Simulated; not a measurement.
# Collinear magnetic orders of CeB2Rh3

Aim: find out whether CeB2Rh3 carries moments, and which collinear order costs least.

Method: PBE with U = 6 eV on Ce f; plane-wave spin-polarised DFT, collinear, default PAW files, self-consistent single point.

The database entry behind the starting cell differs from later determinations by our own check (a about 0.4 % long), so it need not match the best structure at ambient conditions.

In doubt: a part-filled 4f shell, where there is one, can sit in one of many states, so energies may not be the lowest and differences between runs may mislead.

**1. The structure**

Symmetry: P6/mmm, No. 191, hexagonal system. The conventional cell has a = 5.499 Å, b = 5.499 Å, c = 3.085 Å, α = 90.00°, β = 90.00°, γ = 120.00°. Ce has 2 Ce at 3.08 Å and 12 Rh at 3.15 Å and 6 B at 3.17 Å nearest. Nearest to B lie 6 Rh at 2.21 Å and 5 B at 3.08 to 3.17 Å and 3 Ce at 3.17 Å. Nearest to Rh lie 4 B at 2.21 Å and 6 Rh at 2.75 to 3.08 Å and 4 Ce at 3.15 Å. Farther neighbours are not listed.

**2. Start 1: ferro +**

The first start has every moment pointing the same way.

Input file input.yaml:

```yaml
crystal:
  lattice:
    - [5.499, 0.0, 0.0]
    - [-2.7495, 4.7622736954, 0.0]
    - [0.0, 0.0, 3.085]
  atoms:
    - { symbol: Ce, position: [0.0, 0.0, 0.0], spin: 1.0 }
    - { symbol: B, position: [0.3333333333, 0.6666666667, 0.0] }
    - { symbol: B, position: [0.6666666667, 0.3333333333, 0.0] }
    - { symbol: Rh, position: [0.5, 0.0, 0.5] }
    - { symbol: Rh, position: [0.5, 0.5, 0.5] }
    - { symbol: Rh, position: [0.0, 0.5, 0.5] }
magnetization:
  spin_polarized: true
kpoints:
  mp_grid: { grid: [8, 8, 12] }
hamiltonian:
  xc: pbe
  hubbard: { sites: [{ species: Ce, l: f, u_eff: 6.0 }] }
scf:
  occupations: { method: fermi_dirac, width: 0.05 }
checkpoint:
  write: ground.run
  compress: false
  write_wavefunctions: false
  write_every: 100000
```

Command:

```console
$ dft run input.yaml --threads 4 --pin off --max-ram 8192MiB --backend cpu --events-out ev --progress --plain --runs-dir out
```

Numbers of over 12 decimals in the logs are rounded to 6 here.

The program printed:

```text
Ce: projections on atomic orbitals take those of the free atom [Kr 4d10] 4f1 5s2 5p6 5d1 6s2, of charge +0.00 (hamiltonian.pseudopotentials.projection_atoms); the dataset's partial waves leave at most 1.4e-5 of an orbital's norm unspanned inside its sphere
B: projections on atomic orbitals take those of the free atom [He] 2s2 2p1, of charge +0.00 (hamiltonian.pseudopotentials.projection_atoms); the dataset's partial waves leave at most 3.0e-9 of an orbital's norm unspanned inside its sphere
Rh: projections on atomic orbitals take those of the free atom [Ar 3d10] 4s2 4p6 4d8 5s1, of charge +0.00 (hamiltonian.pseudopotentials.projection_atoms); the dataset's partial waves leave at most 8.9e-6 of an orbital's norm unspanned inside its sphere
band count auto-derived: 45 (N_el = 69.0; filled up to band 35; 42 by the electrons, moments and atoms)
Engine: dft, aarch64-unknown-linux-gnu
Pseudopotentials: kind: paw
Pseudopotential: Ce, paw, valence charge 12, recommended cutoff 420 eV (normal), Ce.paw
Pseudopotential: B, paw, valence charge 3, recommended cutoff 420 eV (normal), B.paw
Pseudopotential: Rh, paw, valence charge 17, recommended cutoff 420 eV (normal), Rh.paw
Functional definition: PBE
  parameter kappa = 0.804
  parameter beta = 0.066725
  exchange = pbe_x(kappa = kappa, mu = beta*pi^2/3)
  correlation = pbe_c(beta = beta)
Crystal: 6 atoms, lattice volume = 80.789 Å³
Basis set: ecut = 420 eV, 1565 PW (Γ)
Bands: 52, of which v1, the nominal top of the filled ones, is band 35 counted from 1 (34 counted from 0)
Symmetry: 24 space group operations
Space group: P6/mmm (ITA 191), of the structure as read, at distance tolerance 4.3e-5 Å
Magnetic group: BNS 191.233 (UNI 1463), of the structure as read, at distance tolerance 4.3e-5 Å
k-points: 70 of 768
Non-local potential: Ce, projectors of the file, l = 0: 3, l = 1: 2, l = 2: 2, l = 3: 3
Non-local potential: B, projectors of the file, l = 0: 2, l = 1: 2, l = 2: 1
Non-local potential: Rh, projectors of the file, l = 0: 3, l = 1: 2, l = 2: 2, l = 3: 1
PAW form: soft (Blöchl's): semilocal exchange-correlation on the pseudo side does not see the compensation charge
PAW one-centre angular grid: Ce, 590 points (default); XC on 64 Gauss nodes
PAW one-centre angular grid: B, 110 points (default); XC on 64 Gauss nodes
PAW one-centre angular grid: Rh, 590 points (default); XC on 64 Gauss nodes
Initial density: superposition of atomic densities (chi_scale 0.1, normalization cell, long waves kept (reshape's long-wave potential 0.00 eV rms))
Initial wavefunctions: pseudopotential atomic-orbital guess
Functional: x = pbe(κ = 0.804, μ = 0.219515), c = pbe(β = 0.066725)
SCF iter   1: F=—  HF=-26109.616201 eV  |F-HF|=—  |Δ(HF+E_count)|=         —  Δρ=1.32e-1 (↑1.16e-1 ↓1.32e-1)  dr2=7.10e1  dr2_m=5.15e-1  M=0.977 μB ∫|m|=1.055 μB  β_m=0.30  ethr=3.10e-3  ⟨swp⟩=4.9  Hψ=24087  notcnv=0  defer=179
preconditioner: auto → Kerker (q_TF=auto, 2.658 Å⁻¹)  [metal: Δε(μ)=0.004 eV  Ē_g=9.255 eV  σ=0.050 eV  W_gap=0.02  n_scr=32 (ndim 8)  ℏωp=27.1 eV  f_vac=0.001  D(μ)=3.85/eV (n_scr^D=32)]
spin=Collinear: Kerker preconditioning applied to the charge; magnetization (m = ρ↑ − ρ↓) channel mixes plain (no charge-response kernel on spin).
SCF iter   2: F=—  HF=-26099.854040 eV  |F-HF|=—  |Δ(HF+E_count)|=    9.76e0  Δρ=5.88e-2 (↑3.80e-2 ↓5.88e-2)  dr2=6.23e0  dr2_m=2.61e-1  M=1.006 μB ∫|m|=1.048 μB  β_m=0.36  ethr=3.10e-3  ⟨swp⟩=2.1  Hψ=14894  notcnv=0  defer=1
SCF iter   3: F=—  HF=-26099.071024 eV  |F-HF|=—  |Δ(HF+E_count)|=   7.83e-1  Δρ=2.95e-2 (↑1.54e-2 ↓2.95e-2)  dr2=5.49e-1  dr2_m=8.71e-2  M=1.036 μB ∫|m|=1.075 μB  β_m=0.67  ethr=3.10e-3  ⟨swp⟩=2.6  Hψ=12734  notcnv=0  defer=1
SCF iter   4: F=—  HF=-26099.107065 eV  |F-HF|=—  |Δ(HF+E_count)|=   3.60e-2  Δρ=9.52e-3 (↑8.98e-3 ↓9.52e-3)  dr2=2.95e-1  dr2_m=5.23e-3  M=1.126 μB ∫|m|=1.158 μB  β_m=0.62  ethr=7.96e-4  ⟨swp⟩=2.8  Hψ=14652  notcnv=0
SCF iter   5: F=—  HF=-26099.080432 eV  |F-HF|=—  |Δ(HF+E_count)|=   2.66e-2  Δρ=4.26e-3 (↑4.26e-3 ↓3.65e-3)  dr2=6.29e-2  dr2_m=5.58e-4  M=1.139 μB ∫|m|=1.176 μB  β_m=0.81  ethr=4.28e-4  ⟨swp⟩=2.1  Hψ=9197  notcnv=0
SCF iter   6: F=—  HF=-26099.080492 eV  |F-HF|=—  |Δ(HF+E_count)|=   6.05e-5  Δρ=8.90e-4 (↑8.90e-4 ↓6.03e-4)  dr2=4.50e-3  dr2_m=2.42e-5  M=1.144 μB ∫|m|=1.188 μB  β_m=0.90  ethr=9.12e-5  ⟨swp⟩=1.9  Hψ=11229  notcnv=0
SCF iter   7: F=—  HF=-26099.083271 eV  |F-HF|=—  |Δ(HF+E_count)|=   2.78e-3  Δρ=3.34e-4 (↑3.34e-4 ↓2.02e-4)  dr2=1.71e-4  dr2_m=3.23e-5  M=1.138 μB ∫|m|=1.191 μB  β_m=0.95  ethr=6.53e-6  ⟨swp⟩=2.0  Hψ=10479  notcnv=0
SCF iter   8: F=—  HF=-26099.083356 eV  |F-HF|=—  |Δ(HF+E_count)|=   8.51e-5  Δρ=2.43e-4 (↑2.43e-4 ↓8.94e-5)  dr2=1.01e-4  dr2_m=1.28e-5  M=1.129 μB ∫|m|=1.185 μB  β_m=0.98  ethr=2.48e-7  ⟨swp⟩=2.0  Hψ=11207  notcnv=0
Symmetry: 12 space group operations
k-points: 95 of 768
Initial density: handed on by an earlier stage of this run
SCF iter   1: F=—  HF=-26099.152010 eV  |F-HF|=—  |Δ(HF+E_count)|=         —  Δρ=1.49e-2 (↑1.49e-2 ↓9.18e-4)  dr2=3.80e-2  dr2_m=4.48e-2  M=1.091 μB ∫|m|=1.186 μB  ethr=1.45e-6  ⟨swp⟩=7.2  Hψ=51936  notcnv=0  defer=941
iteration 1: the SCF starts in the orbital order of the open f shells that the search before it chose, by its bands or by converging an SCF in each of two, with that order's moments; no other order was found more than 0.2 meV higher (one found slightly lower counts as degenerate)
preconditioner: auto → Kerker (q_TF=auto, 2.658 Å⁻¹)  [metal: Δε(μ)=0.015 eV  Ē_g=9.286 eV  σ=0.050 eV  W_gap=0.07  n_scr=32 (ndim 8)  ℏωp=27.1 eV  f_vac=0.002  D(μ)=2.66/eV (n_scr^D=26)]
spin=Collinear: Kerker preconditioning applied to the charge; magnetization (m = ρ↑ − ρ↓) channel mixes plain (no charge-response kernel on spin).
SCF iter   2: F=—  HF=-26099.160303 eV  |F-HF|=—  |Δ(HF+E_count)|=         —  Δρ=1.50e-3 (↑1.50e-3 ↓1.45e-3)  dr2=1.44e-2  dr2_m=2.12e-4  M=1.100 μB ∫|m|=1.204 μB  β_m=0.30  ethr=1.45e-6  ⟨swp⟩=3.3  Hψ=26435  notcnv=1
Mixer restart at iter 2: flushing history
SCF iter   3: F=—  HF=-26099.158917 eV  |F-HF|=—  |Δ(HF+E_count)|=   1.39e-3  Δρ=9.00e-4 (↑8.02e-4 ↓9.00e-4)  dr2=4.63e-3  dr2_m=9.20e-5  M=1.095 μB ∫|m|=1.201 μB  β_m=0.45  ethr=1.45e-6  ⟨swp⟩=2.0  Hψ=16852  notcnv=0  defer=13
SCF iter   4: F=—  HF=-26099.158157 eV  |F-HF|=—  |Δ(HF+E_count)|=   7.61e-4  Δρ=3.72e-4 (↑2.33e-4 ↓3.72e-4)  dr2=5.14e-4  dr2_m=1.49e-5  M=1.089 μB ∫|m|=1.198 μB  β_m=0.56  ethr=1.45e-6  ⟨swp⟩=2.0  Hψ=16842  notcnv=0  defer=20
SCF iter   5: F=—  HF=-26099.158047 eV  |F-HF|=—  |Δ(HF+E_count)|=   1.09e-4  Δρ=1.10e-4 (↑1.10e-4 ↓1.03e-4)  dr2=1.86e-5  dr2_m=2.27e-6  M=1.086 μB ∫|m|=1.197 μB  β_m=0.78  ethr=7.45e-7  ⟨swp⟩=2.0  Hψ=12032  notcnv=0  defer=23
SCF iter   6: F=—  HF=-26099.158076 eV  |F-HF|=—  |Δ(HF+E_count)|=   2.87e-5  Δρ=5.81e-5 (↑5.81e-5 ↓2.14e-5)  dr2=2.20e-6  dr2_m=5.02e-7  M=1.085 μB ∫|m|=1.195 μB  β_m=0.89  ethr=2.69e-8  ⟨swp⟩=2.0  Hψ=16800  notcnv=0  defer=24
SCF iter   7: F=—  HF=-26099.158099 eV  |F-HF|=—  |Δ(HF+E_count)|=   2.34e-5  Δρ=3.59e-5 (↑3.59e-5 ↓2.08e-5)  dr2=9.72e-7  dr2_m=3.13e-7  M=1.084 μB ∫|m|=1.195 μB  β_m=0.94  ethr=3.19e-9  ⟨swp⟩=2.0  Hψ=15134  notcnv=0  defer=22
SCF iter   8: F=—  HF=-26099.158115 eV  |F-HF|=—  |Δ(HF+E_count)|=   1.52e-5  Δρ=2.65e-5 (↑2.65e-5 ↓8.07e-6)  dr2=7.22e-7  dr2_m=1.25e-7  M=1.084 μB ∫|m|=1.195 μB  β_m=0.53  ethr=1.41e-9  ⟨swp⟩=2.1  Hψ=14185  notcnv=0  defer=22
SCF iter   9: F=—  HF=-26099.158124 eV  |F-HF|=—  |Δ(HF+E_count)|=   9.73e-6  Δρ=1.20e-5 (↑1.20e-5 ↓8.06e-6)  dr2=2.14e-7  dr2_m=3.19e-8  M=1.084 μB ∫|m|=1.194 μB  β_m=0.92  ethr=1.05e-9  ⟨swp⟩=2.2  Hψ=14232  notcnv=0  defer=22
SCF iter  10: F=-26099.158128 eV  HF=-26099.158128 eV  |F-HF|=4.09e-9  |Δ(HF+E_count)|=   3.26e-6  Δρ=3.05e-6 (↑1.91e-6 ↓3.05e-6)  dr2=1.13e-8  dr2_m=1.40e-9  M=1.084 μB ∫|m|=1.194 μB  ethr=1.45e-10  ⟨swp⟩=2.8  Hψ=33668  notcnv=0
SCF 1 converged in 10 iterations: F = -26099.158128 eV  dr2 = 1.13e-8
  greatest PAW one-centre occupation: 1.000 electrons in one spin orbital (limit 2), on the Rh atom at site 5 (counted from 0), in its partial waves of l = 0
SCF converged after 18 iterations (8 of them in the search for the orbital order of the open f shells)
Magnetization: 1.0842 μB (35.0421 up, 33.9579 down)
Absolute magnetization: 1.1817 μB (∫|ρ↑−ρ↓|, with the PAW one-centre terms)
Spin contamination: 0.0702 ħ² per cell (⟨S²⟩ above its minimum at these occupations)
Per-site moments (μB) at R_I (Å): [(1.040825, 1.2725625), (-0.00391864, 0.913035), (-0.00391864, 0.913035), (-0.010229, 0.913035), (-0.010229, 0.913035), (-0.010229, 0.913035)]
Free energy (F): -26099.158128 eV
Harris-Foulkes:  -26099.158128 eV  (|F-HF|=4.09e-9)
Internal energy: -26099.135695 eV  (E = F + TS)
E sigma→0 (E₀):  -26099.146911 eV
Entropy (-TS):   -0.022433 eV (-3.739 meV/atom)
Fermi energy:    18.706095 eV
--- Per-component energies (eV) ---
  E_band       = -329.899156
  E_kinetic    = 2189.830339
  E_local      = -6359.011421  (includes V_loc(G=0)·N_el)
  E_nonlocal   = 1047.247300
  E_hartree    = 2371.158332
  E_xc         = -955.805953
  E_vxc        = -1163.453185  (∫ρ·V_xc dr)
  E_hubbard    = 0.399511  (on-site DFT+U / exact-exchange correction)
  E_vhub       = -2.478294  (the Hubbard potential's part of the band-sum identity)
  E_paw        = -16397.752013  (= ΣΔE_a)
  E_vpaw       = -784.348197  (= ΣTr[D̂ρ^β])
  E_aug_tail   = 0.002606  (compensation charges beyond the density's cutoff)
  E_ewald      = -7995.204396
  E_smearing   = -0.022433  (= −TS)
  E_closure    = 0.000000  (closes the sum)
  Σ components = -26099.158128   (vs F -26099.158128, Δ=0.00e0)
--- Band table (eV; the first three rows and the last of 190) ---
  k-point 0 ↑: bands = [... 31 lower, 17.4470, 17.7175, 18.3679, 18.3679, 18.8034, 19.0765, 20.1131, 20.6165, ... 13 higher]
  k-point 1 ↑: bands = [... 31 lower, 17.2907, 17.6577, 18.7272, 18.7272, 19.0792, 19.1794, 19.9944, 20.5579, ... 13 higher]
  k-point 2 ↑: bands = [... 31 lower, 17.0501, 17.4977, 19.0868, 19.1017, 19.1017, 19.4596, 20.3686, 20.3686, ... 13 higher]
  k-point 94 ↓: bands = [... 31 lower, 16.9196, 17.1255, 17.5742, 19.3034, 20.2871, 20.2968, 21.6214, 21.9790, ... 13 higher]
Occupation matrices written to <dir>
```

Elapsed: 52 s, on 4 threads of Arm Neoverse V1, shared host; peak memory 0.97 GiB.

In the SCF lines HF is the Harris–Foulkes energy and dr2 the Hartree energy of the density residual, in eV; the loop may stop once dr2 is under the threshold and the program's other checks hold. Hψ counts applications of the Hamiltonian.

Site moment by atom:

```
atom  site moment (μB)
 Ce1              1.04
  B2              0.00
  B3              0.00
 Rh4             -0.01
 Rh5             -0.01
 Rh6             -0.01
```

The run ends ferromagnetic, with moments up to 1.04 μB.

(Part 1 of 3 ends here.)

[Logs and program files are shortened in this print: banners, set-up blocks, solver, clock and traceback lines can be left out without a mark of their own.]

[Logs are printed without paths, hosts, clocks, repeated set-up lines and the standing remarks that a program may print on its own settings, such as how far it seeks lower states.]

[Hosts, paths, dates, database ids (printed as entryN), source tags and the programs' standing remarks are cut or masked in the printed files.]

[Where a cell is said to come from a database of computed structures, the database is the Materials Project.]
